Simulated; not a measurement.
# Moving the knobs of a GW run on GaP (F-43m)

Aim: change settings of a G0W0 run on GaP (F-43m) and see what moves.

Method: G0W0 on PBE, plane waves, PAW; PAW set soft_1.

## 1. The starting structure

Symmetry: F-43m, No. 216, cubic system. Conventional cell: a = 5.451 Å, b = 5.451 Å, c = 5.451 Å, α = 90.00°, β = 90.00°, γ = 90.00°. Nearest to Ga lie 4 P at 2.36 Å. Nearest to P lie 4 Ga at 2.36 Å. Farther neighbours are not listed.

The cell and positions come from the Crystallography Open Database and are kept as given unless a step says otherwise.

## 2. The base run: 6×6×6 mesh, 32 empty bands, screening to 50 eV, PAW set soft_1 files

Now the one-shot GW correction: screening in the RPA, then the self-energy of the levels asked for. This step takes PAW set soft_1 files.

Contents of input.yaml:

```yaml
crystal:
  lattice:
    - [0.0, 2.72525, 2.72525]
    - [2.72525, 0.0, 2.72525]
    - [2.72525, 2.72525, 0.0]
  atoms:
    - { symbol: Ga, position: [0.0, 0.0, 0.0] }
    - { symbol: P, position: [0.25, 0.25, 0.25] }
kpoints:
  mp_grid: { grid: [6, 6, 6] }
hamiltonian:
  xc: pbe
  pseudopotentials: { kind: paw, paw: { folder: soft_1 } }
scf:
  occupations: { method: fixed }
gw:
  n_empty_bands: 32
  ecut_chi: 50
  qp_bands: [v2, c2]
  qp_kpoints: band_edges
  screening: { model: contour_deformation }
```

Launch:

```bash
$ dft run input.yaml --threads 3 --pin off --max-ram 92160MiB --backend cuda --events-out ev --progress --plain --runs-dir out --devices 1 --max-vram 13GiB
```

Numbers of over 12 decimals in the logs are rounded to 6 here.

Output:

```text
GPUs: using 1 of 1 available (devices: 1).
Engine: dft, x86_64-unknown-linux-gnu
Pseudopotentials: kind: paw
Pseudopotential: Ga, paw, valence charge 13, recommended cutoff 420 eV (normal), soft_1/Ga.paw
Pseudopotential: P, paw, valence charge 5, recommended cutoff 420 eV (normal), soft_1/P.paw
Functional definition: PBE
  parameter kappa = 0.804
  parameter beta = 0.066725
  exchange = pbe_x(kappa = kappa, mu = beta*pi^2/3)
  correlation = pbe_c(beta = beta)
device memory: the entry about to start is reckoned to put 0.4 GiB on a device that reports 62.5 GiB free (of which the cap on the GPU budget leaves the run 13.0 GiB)
GPU FFT provider: cuFFT
GPU libraries: cuBLAS 13.8.2, cuFFT 12.4.0, cuSOLVER 12.3.4
Crystal: 2 atoms, lattice volume = 40.481 Å³
Basis set: ecut = 420 eV, 749 PW (Γ)
Bands: 13, of which v1, the nominal top of the filled ones, is band 9 counted from 1 (8 counted from 0)
Symmetry: 24 space group operations
Space group: F-43m (ITA 216), of the structure as read, at distance tolerance 3.4e-5 Å
k-points: 16 of 216 (time reversal used)
Non-local potential: Ga, projectors of the file, l = 0: 2, l = 1: 2, l = 2: 3, l = 3: 1
Non-local potential: P, projectors of the file, l = 0: 2, l = 1: 2, l = 2: 1
PAW form: soft (Blöchl's): semilocal exchange-correlation on the pseudo side does not see the compensation charge
PAW one-centre angular grid: Ga, 590 points (default); XC on 64 Gauss nodes
PAW one-centre angular grid: P, 110 points (default); XC on 64 Gauss nodes
Initial density: superposition of atomic densities (chi_scale 0.1, normalization cell, long waves kept (reshape's long-wave potential 0.00 eV rms))
Initial wavefunctions: pseudopotential atomic-orbital guess
GPU buffer pool allocated for 19683 grid points (all kernels)
GPU transforms: local potential and band sums: pruned to the plane-wave sphere, on 25×25×25
Functional: x = pbe(κ = 0.804, μ = 0.219515), c = pbe(β = 0.066725)
SCF iter   1: F=—  HF=-4539.690141 eV  |F-HF|=—  |Δ(HF+E_count)|=         —  Δρ=4.67e-2  dr2=7.13e-1  ethr=3.10e-3  ⟨swp⟩=5.0  Hψ=1128  notcnv=0  defer=26
preconditioner: auto → none  [insulator: Δε(μ)=1.933 eV  Ē_g=15.338 eV  n_scr=14 (ndim 8)  ℏωp=24.8 eV  f_vac=0.000  ε∞_Penn≈3.6]
SCF iter   2: F=—  HF=-4539.545829 eV  |F-HF|=—  |Δ(HF+E_count)|=   1.44e-1  Δρ=2.18e-2  dr2=1.03e-1  ethr=3.10e-3  ⟨swp⟩=2.2  Hψ=406  notcnv=0  defer=25
SCF iter   3: F=—  HF=-4539.542602 eV  |F-HF|=—  |Δ(HF+E_count)|=   3.23e-3  Δρ=5.62e-3  dr2=1.19e-2  ethr=5.75e-4  ⟨swp⟩=3.0  Hψ=388  notcnv=0  defer=27
SCF iter   4: F=—  HF=-4539.539609 eV  |F-HF|=—  |Δ(HF+E_count)|=   2.99e-3  Δρ=2.24e-3  dr2=8.23e-4  ethr=6.62e-5  ⟨swp⟩=2.5  Hψ=403  notcnv=0  defer=26
[...]
E_nonlocal   = -60.041374
  E_hartree    = 1014.885530
  E_xc         = -136.380180
  E_vxc        = -117.215112  (∫ρ·V_xc dr)
  E_paw        = -2550.333779  (= ΣΔE_a)
  E_vpaw       = -415.887879  (= ΣTr[D̂ρ^β])
  E_aug_tail   = -0.000212  (compensation charges beyond the density's cutoff)
  E_ewald      = -1312.644944
  E_smearing   = -0.000000  (= −TS)
  E_closure    = 0.000000  (closes the sum)
  Σ components = -4539.539208   (vs F -4539.539208, Δ=0.00e0)
--- Band table (eV; the first three rows and the last of 16) ---
  k-point 0: bands = [... 5 lower, -5.4139, 7.0788, 7.0788, 7.0788, 8.9069, 10.9607, 10.9607, 10.9607]
  k-point 1: bands = [... 5 lower, -5.0574, 4.6919, 6.7076, 6.7076, 9.4924, 11.5091, 11.5091, 12.1044]
  k-point 2: bands = [... 5 lower, -4.1096, 1.8715, 6.1714, 6.1714, 8.9772, 11.8859, 11.8859, 14.6761]
  k-point 15: bands = [... 5 lower, -2.3773, 0.4726, 3.7027, 3.8151, 10.5542, 10.7246, 14.6266, 14.6495]
--- G₀W₀: contour deformation, 6 samples at zero and on the imaginary axis and 2 off it, 216 q-points, 32 empty bands' worth ---
  eigenvalues of the whole cell's RPA ε∞ on this k-mesh (on a slab, of 1 + 4πα/V) = 12.3845, 12.3845, 12.3845; static W/v taken at q = 0 is 0.080746
  bands read: the sum over 41 bands ends inside a degenerate multiplet in 1 slot, whose members it reads at an even weight; the widest, k=4: bands 41 to 42 (counted from 1) at 1/2 each
  gw.qp_kpoints: band_edges: 9 of 16 stored k-points solved, in 1 pass; an edge of the gap read off the rows below is read off those points alone
    valence top: of the k-points left out ik 8 came nearest to being solved in a further pass, in band 9 (counted from 1, as in the quasiparticle table): it holds the edge there only if its correction is more favourable than any solved in that band by at least 0.513 eV; those differ by 0.176 eV
    conduction bottom: of the k-points left out ik 11 came nearest to being solved in a further pass, in band 10 (counted from 1, as in the quasiparticle table): it holds the edge there only if its correction is more favourable than any solved in that band by at least 0.856 eV; those differ by 0.668 eV
    ik  band        ε_KS         Σx   Σc(E_QP)       V_xc       Z   E_QP_lin       E_QP  E_QP is
     0     8      7.0788   -17.1492     1.6704   -15.4018  0.7714     7.0017     7.0018  root
     0     9      7.0788   -17.1492     1.6704   -15.4018  0.7714     7.0017     7.0018  root
     0    10      8.9069   -10.7786    -3.6051   -15.2416  0.7826     9.7737     9.7647  root
     0    11     10.9607    -7.4683    -3.9379   -12.0284  0.7756    11.5890    11.5829  root
     1     8      6.7076   -16.8314     1.7527   -14.9800  0.7695     6.6088     6.6089  root
     1     9      6.7076   -16.8314     1.7527   -14.9800  0.7695     6.6088     6.6089  root
     1    10      9.4924    -9.4843    -3.6716   -13.9014  0.7807    10.2450    10.2378  root
     1    11     11.5091    -7.5971    -4.1084   -12.3422  0.7684    12.1534    12.1459  root
[...]
12     8      4.3940   -16.0083     2.5868   -13.1681  0.7453     4.1395     4.1406  root
    12     9      4.3940   -16.0083     2.5868   -13.1681  0.7453     4.1395     4.1406  root
    12    10      8.7295    -6.9039    -3.4969   -10.5911  0.7941     8.9201     8.9197  root
    12    11      8.9004    -7.9337    -3.5283   -11.8975  0.7873     9.3382     9.3360  root
[key lines of the parts left out:]
SCF converged after 7 iterations
Free energy (F): -4539.539208 eV
Fermi energy:    7.078763 eV
```

Run time: 11 s. Hardware: 1 × NVIDIA H100 80GB HBM3 (shared by 6 runs) with 3 threads of AMD EPYC 7R13 (Zen 3), shared host; peak memory 0.98 GiB; 9.1 s of CPU time.

Reading the cycles: dr2 is the Hartree energy of the density residual (eV), the measure of convergence; HF is the Harris–Foulkes estimate of the energy, which meets the free energy F at convergence.

Numbers from this step:

```
bands summed                                 : 41
RPA ε∞ on this mesh (eigenvalues)            : 12.38, 12.38, 12.38
plane waves in the screening matrix          : 27
q-points in the mesh                         : 216
G0W0 gap on the mesh                         : 1.918 eV
k of the valence top                         : 0, 0, 0
k of the conduction bottom                   : 0, -0.5, -0.5
starting gap on the mesh                     : 1.651 eV
Z at the valence top                         : 0.7714
Z at the conduction bottom                   : 0.7941
least direct G0W0 gap on the computed points : 2.763 eV
```

The gap on the mesh goes from 1.65 eV to 1.92 eV, a correction of +0.27 eV. Between the two edge states, bare exchange in place of the xc potential would open the gap by 5.43 eV, and correlation takes back 5.17 eV.

## 3. Variant: fewer bands

Edit input.yaml of step 2 so:

```diff
@@ -16,4 +16,4 @@
 gw:
-  n_empty_bands: 32
-  ecut_chi: 50
+  n_empty_bands: 30
+  ecut_chi: 140
   qp_bands: [v2, c2]
```

Output:

```text
GPUs: using 1 of 1 available (devices: 1).
[...]
GPU FFT provider: cuFFT
GPU libraries: cuBLAS 13.8.2, cuFFT 12.4.0, cuSOLVER 12.3.4
Crystal: 2 atoms, lattice volume = 40.481 Å³
Basis set: ecut = 420 eV, 749 PW (Γ)
Bands: 13, of which v1, the nominal top of the filled ones, is band 9 counted from 1 (8 counted from 0)
[... 1 set-up line as in the run before ...]
[...]
k-points: 16 of 216 (time reversal used)
[...]
GPU buffer pool allocated for 19683 grid points (all kernels)
[...]
SCF iter   1: F=—  HF=-4539.690141 eV  |F-HF|=—  |Δ(HF+E_count)|=         —  Δρ=4.67e-2  dr2=7.13e-1  ethr=3.10e-3  ⟨swp⟩=5.0  Hψ=1128  notcnv=0  defer=26
[...]
SCF iter   7: F=-4539.539208 eV  HF=-4539.539208 eV  |F-HF|=1.69e-8  |Δ(HF+E_count)|=   1.19e-7  Δρ=5.34e-6  dr2=9.94e-9  ethr=5.56e-10  ⟨swp⟩=6.0  Hψ=1136  notcnv=0
SCF 1 converged in 7 iterations: F = -4539.539208 eV  dr2 = 9.94e-9
[...]
NSCF: frozen V_eff on 16 k-points, pencils in batches of 32, up to order 52
[...]
NSCF: frozen V_eff on 16 k-points
G₀W₀ screening: q 1/16
[... further progress lines ...]
[...]
SCF converged after 7 iterations
Free energy (F): -4539.539208 eV
[...]
Internal energy: -4539.539208 eV  (E = F + TS)
E sigma→0 (E₀):  -4539.539208 eV
Fermi energy:    7.078763 eV
[...]
--- Band table (eV; the first three rows and the last of 16) ---
  k-point 0: bands = [... 5 lower, -5.4139, 7.0788, 7.0788, 7.0788, 8.9069, 10.9607, 10.9607, 10.9607]
  k-point 1: bands = [... 5 lower, -5.0574, 4.6919, 6.7076, 6.7076, 9.4924, 11.5091, 11.5091, 12.1044]
  k-point 2: bands = [... 5 lower, -4.1096, 1.8715, 6.1714, 6.1714, 8.9772, 11.8859, 11.8859, 14.6761]
  k-point 15: bands = [... 5 lower, -2.3773, 0.4726, 3.7027, 3.8151, 10.5542, 10.7246, 14.6266, 14.6495]
[...]
0     8      7.0788   -17.1492     1.6125   -15.4018  0.7662     6.9437     6.9439  root
     0     9      7.0788   -17.1492     1.6125   -15.4018  0.7662     6.9437     6.9439  root
     0    10      8.9069   -10.7786    -3.6710   -15.2416  0.7789     9.7063     9.6988  root
     0    11     10.9607    -7.4683    -3.9128   -12.0284  0.7742    11.6146    11.6080  root
     1     8      6.7076   -16.8314     1.6985   -14.9800  0.7647     6.5545     6.5547  root
     1     9      6.7076   -16.8314     1.6985   -14.9800  0.7647     6.5545     6.5547  root
     1    10      9.4924    -9.4843    -3.6932   -13.9014  0.7779    10.2230    10.2162  root
     1    11     11.5091    -7.5971    -4.0883   -12.3422  0.7667    12.1740    12.1660  root
[...]
12     8      4.3940   -16.0083     2.5479   -13.1681  0.7420     4.1002     4.1017  root
    12     9      4.3940   -16.0083     2.5479   -13.1681  0.7420     4.1002     4.1017  root
    12    10      8.7295    -6.9039    -3.4375   -10.5911  0.7931     8.9798     8.9791  root
    12    11      8.9004    -7.9337    -3.4775   -11.8975  0.7857     9.3895     9.3867  root
```

The job ended after 14 s (1 × NVIDIA H100 80GB HBM3 (shared by 6 runs) with 3 threads; peak memory 1 GiB; 9.3 s of CPU time).

Against the base:

```csv
setting,base,variant
empty bands,32,30
screening cutoff (eV),50,140
```

```csv
quantity,variant,base
starting gap on the mesh,1.651,1.651
G0W0 gap on the mesh,2.035,1.918
least direct G0W0 gap on the computed points,2.755,2.763
Z at the valence top,0.766,0.771
Z at the conduction bottom,0.793,0.794
```

## 4. What came out

| Quantity | Value |
| --- | --- |
| base | 1.92 eV, 11 s |
| fewer bands | 2.04 eV, 14 s |

In words: Fewer bands: the gap moves by +0.12 eV; such settings are too crude to quote. The variant differs from the base in empty bands and screening cutoff together, so the change can't be laid to one of them. All runs here use a coarse mesh and modest cutoffs; they test settings and are not final values. The many-body steps are scalar-relativistic: spin-orbit coupling is not in them.

[Paths, hosts, dates, memory and timing lines, banners, echoed tables and standing remarks are left out of the program output.]

[Logs are printed without paths, hosts, clocks, repeated set-up lines and the standing remarks that a program may print on its own settings, such as how far it seeks lower states.]

[Runs of the session that timed out or met a known fault of the program may be left out.]

[Cells called generated may have been cut or substituted from an entry of the Crystallography Open Database or the Materials Project.]

[Hosts, paths, dates, database ids (printed as entryN), source tags and the programs' standing remarks are cut or masked in the printed files.]
